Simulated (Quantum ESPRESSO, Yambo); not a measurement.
# Excitons of BaS (Fm-3m): kernels and approximations, part 2 of 3

Wanted: excitons and ε₂ of BaS (Fm-3m).

Quantum ESPRESSO 7.5 and Yambo 5.3.0; PBE and many-body steps on it, plane waves. Known limits of the many-body steps: not at the basis limit; no spin-orbit coupling; bindings not settled in the k mesh.

So far. Step 4 (Screening and self-energy, 4×4×4 mesh, 279 bands …): The gap on the mesh goes from 2.15 eV to 3.64 eV, a correction of +1.49 eV. Step 5 (Excitons): The lowest state lies at 3.291 eV, 0.494 eV under the direct gap.

## 6. Triplet (no exchange term)

Level of this step: Bethe-Salpeter equation on PBE with a scissors shift, plane waves, norm-conserving pseudopotentials (Yambo).

File bse4.in:

```
optics
bss
bse
em1s
dipoles
rim_cut
RandQpts= 1000000
RandGvec= 1 RL
Chimod= "HARTREE"
BSKmod= "SEX"
BSEmod= "resonant"
BSSmod= "d"
BSENGexx= 1 RL
BSENGBlk= 6 Ry
% BSEQptR
 1 | 1 |
%
% BSEBands
 6 | 14 |
%
% BEnRange
 0 | 7 | eV
%
% BDmRange
 0.1 | 0.1 | eV
%
BEnSteps= 141
% BLongDir
 1 | 0 | 0 |
%
% BndsRnXs
 1 | 134 |
%
NGsBlkXs= 6 Ry
% LongDrXs
 1 | 1 | 1 |
%
% KfnQP_E
 1.512 | 1.0 | 1.0 |
%
WRbsWF
```

Launch:

```sh
$ OMP_NUM_THREADS=1 mpirun -n 4 yambo -F bse4.in -J bse4,bse3_W -C bse4 > bse4.log
```

Log:

```text
 Yambo, version 5.3.0

 [02] CORE Variables Setup
 =========================

  [... cell, symmetries and grids as in the set-up ...]

  [02.05] Energies & Occupations
  ==============================

  [X] === General ===
  [X] Electronic Temperature                        :  0.000000  0.000000 [eV K]
  [X] Bosonic    Temperature                        :  0.000000  0.000000 [eV K]
  [X] Finite Temperature mode                       : no
  [X] El. density                                   :  0.24558E+24 [cm-3]
  [X] Fermi Level                                   :  5.894091 [eV]

  [X] === Gaps and Widths ===
  [X] Conduction Band Min                           :  2.146280 [eV]
  [X] Valence Band Max                              :  0.000000 [eV]
  [X] Filled Bands                                  :   8
  [X] Empty Bands                                   :    9  279
  [X] Direct Gap                                    :  2.272370 [eV]
  [X] Direct Gap localized at k                     :   7
  [X] Indirect Gap                                  :  2.146280 [eV]
  [X] Indirect Gap between kpts                     :   1   7
  [X] Last valence band width                       :  1.057937 [eV]
  [X] 1st conduction band width                     :  3.430145 [eV]

 [03] Transferred momenta grid and indexing
 ==========================================

 IBZ Q-points                                      :   8
 BZ  Q-points                                      :   64

 K/Q-points units:
 rlu = crystal or reduced units; cc = cartesian coordinates; iku = interal k-units

 Q [1]          [rlu]:  0.000000  0.000000  0.000000
 Q [2]          [rlu]:  0.74313E-17  0.74313E-17  0.25000
 Q [3]          [rlu]: -0.14863E-16 -0.14863E-16 -0.50000
[...]
[K+QP] === Gaps and Widths ===
  [K+QP] Conduction Band Min                        :  3.658280 [eV]
  [K+QP] Valence Band Max                           :  0.000000 [eV]
  [K+QP] Filled Bands                               :   8
  [K+QP] Empty Bands                                :    9  279
  [K+QP] Direct Gap                                 :  3.784370 [eV]
  [K+QP] Direct Gap localized at k                  :   7
  [K+QP] Indirect Gap                               :  3.658280 [eV]
  [K+QP] Indirect Gap between kpts                  :   1   7
  [K+QP] Last valence band width                    :  1.057937 [eV]
  [K+QP] 1st conduction band width                  :  3.430145 [eV]

  [coarse-grid] Minimum Bare Gap        [ev]:  2.146280
  [coarse-grid] Minimum Gap Correction  [ev]:  1.512000

  Eqp @ K [1]
   -26.054      -11.096      -11.096      -11.096      -10.333     -0.86425E-11 -0.42287E-11   0.0000
    5.13783   5.41811   5.41811   5.41811   6.34213   6.34213  10.06774  16.22918
  Eqp @ K [2]
  -26.03225 -11.82731 -11.11473 -11.11473  -9.55549  -1.12801  -0.60809  -0.60809
[...]
Eqp @ K [3]
[...]
Eqp @ K [4]
[...]
Eqp @ K [5]
[...]
[... 2 further k-points ...]
  Eqp @ K [8]
  -25.99635 -11.63157 -11.43545 -11.43545  -9.70100  -1.09526  -0.46851  -0.46851
    5.81418   5.81418   7.83822   8.41434   9.07132  11.07521  12.08439  12.08439

 [06] Dipoles
 ============

  [06.01] Setup: observables and procedures
  =========================================

  [WARNING] [r,Vnl^pseudo] included in position and velocity dipoles.

  [WARNING] In case H contains other non local terms, these are neglected

 [07] Static Dielectric Matrix
 =============================

    [08.01.05.02] Main kernel loop
    ==============================

    [08.01.05.03] Wave-Function Phases
    ==================================

    [BSE] WF phases found       :  50.46296 [o/o]

   [08.01.06] BSE solver(s) @q1
   ============================

   [08.01.07] Diago Solver @q1
   ===========================

 [11] Game Over & Game summary
```

The lowest triplet lies at 3.262 eV; without spin-orbit coupling triplets are dark, so no spectrum is read.

## 7. Beyond Tamm-Dancoff

bse5.in, as its differences from bse4.in of step 6:

```diff
@@ -10,5 +10,5 @@
 BSKmod= "SEX"
-BSEmod= "resonant"
+BSEmod= "coupling"
 BSSmod= "d"
-BSENGexx= 1 RL
+BSENGexx= 30 Ry
 BSENGBlk= 6 Ry
```

Launch:

```sh
$ OMP_NUM_THREADS=1 mpirun -n 4 yambo -F bse5.in -J bse5,bse3_W -C bse5 > bse5.log
```

Log:

```text
 Yambo, version 5.3.0

 [02] CORE Variables Setup
 =========================

  [... cell, symmetries and grids as in the set-up ...]

  [02.05] Energies & Occupations
  ==============================

  [X] === General ===
  [X] Electronic Temperature                        :  0.000000  0.000000 [eV K]
  [X] Bosonic    Temperature                        :  0.000000  0.000000 [eV K]
  [X] Finite Temperature mode                       : no
  [X] El. density                                   :  0.24558E+24 [cm-3]
  [X] Fermi Level                                   :  5.894091 [eV]

  [X] === Gaps and Widths ===
  [X] Conduction Band Min                           :  2.146280 [eV]
  [X] Valence Band Max                              :  0.000000 [eV]
  [X] Filled Bands                                  :   8
  [X] Empty Bands                                   :    9  279
  [X] Direct Gap                                    :  2.272370 [eV]
  [X] Direct Gap localized at k                     :   7
  [X] Indirect Gap                                  :  2.146280 [eV]
  [X] Indirect Gap between kpts                     :   1   7
  [X] Last valence band width                       :  1.057937 [eV]
  [X] 1st conduction band width                     :  3.430145 [eV]

 [03] Transferred momenta grid and indexing
 ==========================================

 IBZ Q-points                                      :   8
 BZ  Q-points                                      :   64

 K/Q-points units:
 rlu = crystal or reduced units; cc = cartesian coordinates; iku = interal k-units

 Q [1]          [rlu]:  0.000000  0.000000  0.000000
 Q [2]          [rlu]:  0.74313E-17  0.74313E-17  0.25000
 Q [3]          [rlu]: -0.14863E-16 -0.14863E-16 -0.50000
[...]
[K+QP] Conduction Band Min                        :  3.658280 [eV]
  [K+QP] Valence Band Max                           :  0.000000 [eV]
  [K+QP] Filled Bands                               :   8
  [K+QP] Empty Bands                                :    9  279
  [K+QP] Direct Gap                                 :  3.784370 [eV]
  [K+QP] Direct Gap localized at k                  :   7
  [K+QP] Indirect Gap                               :  3.658280 [eV]
  [K+QP] Indirect Gap between kpts                  :   1   7
  [K+QP] Last valence band width                    :  1.057937 [eV]
  [K+QP] 1st conduction band width                  :  3.430145 [eV]

  [coarse-grid] Minimum Bare Gap        [ev]:  2.146280
  [coarse-grid] Minimum Gap Correction  [ev]:  1.512000

  Eqp @ K [1]
   -26.054      -11.096      -11.096      -11.096      -10.333     -0.86425E-11 -0.42287E-11   0.0000
    5.13783   5.41811   5.41811   5.41811   6.34213   6.34213  10.06774  16.22918
  Eqp @ K [2]
  -26.03225 -11.82731 -11.11473 -11.11473  -9.55549  -1.12801  -0.60809  -0.60809
[...]
Eqp @ K [3]
[...]
Eqp @ K [4]
[...]
Eqp @ K [5]
[...]
[... 2 further k-points ...]
  Eqp @ K [8]
  -25.99635 -11.63157 -11.43545 -11.43545  -9.70100  -1.09526  -0.46851  -0.46851
    5.81418   5.81418   7.83822   8.41434   9.07132  11.07521  12.08439  12.08439

 [06] Dipoles
 ============

  [06.01] Setup: observables and procedures
  =========================================

  [WARNING] [r,Vnl^pseudo] included in position and velocity dipoles.

  [WARNING] In case H contains other non local terms, these are neglected

 [07] Static Dielectric Matrix
 =============================

    [08.01.05.02] Main kernel loop
    ==============================

    [08.01.05.03] Wave-Function Phases
    ==================================

    [BSE] WF phases found       :  50.46296 [o/o]

   [08.01.06] BSE solver(s) @q1
   ============================

   [08.01.07] Diago Solver @q1
   ===========================

   [WARNING] Parallel non-herm diag not yet implemented. Switching to LK

 [11] Game Over & Game summary
```

This step gave:

```
transitions in the window                                      : 1152
direct gap of the transition levels                            : 3.784 eV
lowest state                                                   : 3.290 eV
first strong exciton (over a fiftieth of the strongest listed) : 3.306 eV
binding of the lowest state below the direct gap               : 0.4940 eV
Coulomb term of one mesh cell                                  : 0.5360 eV
```

The binding is 0.92 times the screened Coulomb term of one mesh cell (0.54 eV), so it is not shown settled.

The lowest state lies at 3.290 eV, 0.494 eV under the direct gap.

The ε₂ has structure finer than the step of the table below, so its rows give means over 0.25 eV, whole bins alone (the curve runs from 0 to 7 eV). Peaks (eV: height): BSE 3.300: 6.02, 4.000: 5.75, 4.650: 6.22, 5.000: 6.54, 5.750: 15.9, 6.500: 13.8; no electron-hole interaction 3.800: 4.06, 4.500: 5.18, 5.600: 7.98, 6.400: 10.1, 6.950: 9.83.

Field along x; broadening 0.1 eV; transition window only. Limits: finite bands, cutoff and mesh; no spin-orbit coupling; exciton not shown settled in the k mesh. ε₂ against photon energy; means over each step:

```
photon energy (eV)      BSE  no electron-hole interaction
              0.25  0.00581                       0.00371
              0.50   0.0119                       0.00752
              0.75   0.0184                        0.0115
              1.00   0.0258                        0.0159
              1.25   0.0345                        0.0208
              1.50   0.0452                        0.0264
              1.75   0.0592                        0.0331
              2.00   0.0788                        0.0415
              2.25    0.109                        0.0524
              2.50    0.163                        0.0676
              2.75    0.289                        0.0910
              3.00    0.798                         0.133
              3.25     3.99                         0.229
              3.50     1.96                         0.645
              3.75     1.34                          2.88
              4.00     4.22                          1.22
              4.25     1.73                          1.17
              4.50     2.83                          3.72
              4.75     4.63                          1.29
              5.00     5.52                          1.58
              5.25     2.87                          2.49
              5.50     3.51                          5.32
              5.75     12.7                          3.72
              6.00     5.26                          2.23
              6.25     3.87                          6.75
              6.50     10.4                          6.18
              6.75     6.61                          4.53
```

## 8. Finite momentum (q 2)

bse6.in, as its differences from bse5.in of step 7:

```diff
@@ -10,3 +10,3 @@
 BSKmod= "SEX"
-BSEmod= "coupling"
+BSEmod= "resonant"
 BSSmod= "d"
@@ -15,3 +15,3 @@
 % BSEQptR
- 1 | 1 |
+ 2 | 2 |
 %
```

Launch:

```sh
$ OMP_NUM_THREADS=1 mpirun -n 4 yambo -F bse6.in -J bse6,bse3_W -C bse6 > bse6.log
```

Log:

```text
 Yambo, version 5.3.0

 [02] CORE Variables Setup
 =========================

  [... cell, symmetries and grids as in the set-up ...]

  [02.05] Energies & Occupations
  ==============================

  [X] === General ===
  [X] Electronic Temperature                        :  0.000000  0.000000 [eV K]
  [X] Bosonic    Temperature                        :  0.000000  0.000000 [eV K]
  [X] Finite Temperature mode                       : no
  [X] El. density                                   :  0.24558E+24 [cm-3]
[...]
[06] Dipoles
 ============

  [06.01] Setup: observables and procedures
  =========================================

  [WARNING] [r,Vnl^pseudo] included in position and velocity dipoles.

  [WARNING] In case H contains other non local terms, these are neglected

 [07] Static Dielectric Matrix
 =============================

    [08.01.05.02] Main kernel loop
    ==============================

    [08.01.05.03] Wave-Function Phases
    ==================================

    [BSE] WF phases found       :  50.46296 [o/o]

   [08.01.06] BSE solver(s) @q2
   ============================

   [08.01.07] Diago Solver @q2
   ===========================

 [11] Game Over & Game summary
```

Numbers from this step:

```
transitions in the window                                      : 1152
lowest state                                                   : 3.772 eV
first strong exciton (over a fiftieth of the strongest listed) : 3.890 eV
```

The lowest state lies at 3.772 eV.

The ε₂ has structure finer than the step of the table below, so its rows give means over 0.2 eV, whole bins alone (the curve runs from 0 to 7 eV). Peaks (eV: height): BSE 4.60: 3.41, 5.55: 5.43, 6.30: 9.00, 6.85: 8.03; no electron-hole interaction 5.10: 2.89, 5.45: 2.85, 6.05: 3.54, 6.45: 5.10, 6.95: 5.41.

Longitudinal response along q; broadening 0.1 eV; transition window only; momentum transfer q number 2. Limits: finite bands, cutoff and mesh; no spin-orbit coupling; exciton not shown settled in the k mesh. The ε₂ by photon energy; means over each step:

```
photon energy (eV)     BSE  no electron-hole interaction
               0.2  0.0201                        0.0151
               0.4  0.0216                        0.0160
               0.6  0.0233                        0.0170
               0.8  0.0252                        0.0182
               1.0  0.0273                        0.0194
               1.2  0.0298                        0.0208
               1.4  0.0326                        0.0224
               1.6  0.0359                        0.0242
               1.8  0.0399                        0.0262
               2.0  0.0446                        0.0286
               2.2  0.0504                        0.0313
               2.4  0.0577                        0.0344
               2.6  0.0671                        0.0382
               2.8  0.0798                        0.0428
               3.0  0.0979                        0.0484
               3.2   0.126                        0.0555
               3.4   0.180                        0.0650
               3.6   0.324                        0.0784
               3.8    1.03                        0.0997
               4.0    1.15                         0.142
               4.2    1.68                         0.295
               4.4    2.99                         0.651
               4.6    3.03                         0.496
               4.8    2.04                          1.07
               5.0    2.44                          1.97
               5.2    1.59                          2.11
               5.4    3.08                          2.33
               5.6    4.92                          1.74
               5.8    4.26                          1.32
               6.0    4.14                          2.93
               6.2    6.76                          2.78
               6.4    7.91                          4.19
               6.6    5.87                          4.53
               6.8    6.90                          4.23
```

## 9. Finite momentum (q 3)

bse7.in, as its differences from bse6.in of step 8:

```diff
@@ -15,3 +15,3 @@
 % BSEQptR
- 2 | 2 |
+ 3 | 3 |
 %
```

Launch:

```sh
$ OMP_NUM_THREADS=1 mpirun -n 4 yambo -F bse7.in -J bse7,bse3_W -C bse7 > bse7.log
```

Log:

```text
 Yambo, version 5.3.0

 [02] CORE Variables Setup
 =========================

  [... cell, symmetries and grids as in the set-up ...]

  [02.05] Energies & Occupations
  ==============================

  [X] === General ===
  [X] Electronic Temperature                        :  0.000000  0.000000 [eV K]
  [X] Bosonic    Temperature                        :  0.000000  0.000000 [eV K]
  [X] Finite Temperature mode                       : no
  [X] El. density                                   :  0.24558E+24 [cm-3]
[...]
[06] Dipoles
 ============

  [06.01] Setup: observables and procedures
  =========================================

  [WARNING] [r,Vnl^pseudo] included in position and velocity dipoles.

  [WARNING] In case H contains other non local terms, these are neglected

 [07] Static Dielectric Matrix
 =============================

    [08.01.05.02] Main kernel loop
    ==============================

    [08.01.05.03] Wave-Function Phases
    ==================================

    [BSE] WF phases found       :  50.46296 [o/o]

   [08.01.06] BSE solver(s) @q3
   ============================

   [08.01.07] Diago Solver @q3
   ===========================

 [11] Game Over & Game summary
```

Numbers from this step:

| Property | Result |
| --- | --- |
| transitions in the window | 1152 |
| lowest state | 4.153 eV |
| first strong exciton (over a fiftieth of the strongest listed) | 4.153 eV |

The lowest state lies at 4.153 eV.

## 10. RPA with local fields (no direct term)

File bse8.in:

```
optics
bss
bse
em1s
dipoles
rim_cut
RandQpts= 1000000
RandGvec= 1 RL
Chimod= "HARTREE"
BSKmod= "HARTREE"
BSEmod= "resonant"
BSSmod= "h"
BSENGexx= 30 Ry
BSENGBlk= 6 Ry
% BSEQptR
 1 | 1 |
%
% BSEBands
 6 | 14 |
%
% BEnRange
 0 | 9 | eV
%
% BDmRange
 0.1 | 0.1 | eV
%
BEnSteps= 181
% BLongDir
 1 | 0 | 0 |
%
% BndsRnXs
 1 | 134 |
%
NGsBlkXs= 6 Ry
% LongDrXs
 1 | 1 | 1 |
%
% KfnQP_E
 1.512 | 1.0 | 1.0 |
%
BSHayTrs= -0.02
```

Launch:

```sh
$ OMP_NUM_THREADS=1 mpirun -n 4 yambo -F bse8.in -J bse8,bse3_W -C bse8 > bse8.log
```

Log:

```text
 Yambo, version 5.3.0

 [02] CORE Variables Setup
 =========================

  [... cell, symmetries and grids as in the set-up ...]

  [02.05] Energies & Occupations
  ==============================

  [X] === General ===
  [X] Electronic Temperature                        :  0.000000  0.000000 [eV K]
  [X] Bosonic    Temperature                        :  0.000000  0.000000 [eV K]
  [X] Finite Temperature mode                       : no
  [X] El. density                                   :  0.24558E+24 [cm-3]
[...]
[08.02] BSE solver(s) @q1
  =========================

  [08.03] Haydock Solver in the optics basis @q1 using the hermitian scheme
  =========================================================================

  Accuracy (requested)      : -0.020000 [o/o]

  [WARNING] [EPS_extend] Possible inaccuracy in the EPS prolungation

  [WARNING] [EPS_extend] Possible inaccuracy in the EPS prolungation

  [WARNING] [EPS_extend] Possible inaccuracy in the EPS prolungation

[...]
[WARNING] [EPS_extend] Possible inaccuracy in the EPS prolungation

  [WARNING] [EPS_extend] Possible inaccuracy in the EPS prolungation
  Iterations                :   80

 [11] Game Over & Game summary
```

This step gave:

| Quantity | Value |
| --- | --- |
| transitions in the window | 1152 |
| direct gap of the transition levels | 3.784 eV |

(Part 2 of 3 ends here.)

[Paths, hosts, dates, memory and timing lines, banners, echoed tables and standing remarks are left out of the program output.]

[Logs are printed without paths, hosts, clocks, repeated set-up lines and the standing remarks that a program may print on its own settings, such as how far it seeks lower states.]

[Runs of the session that timed out or met a known fault of the program may be left out.]

[Hosts, paths, dates, database ids (printed as entryN), source tags and the programs' standing remarks are cut or masked in the printed files.]
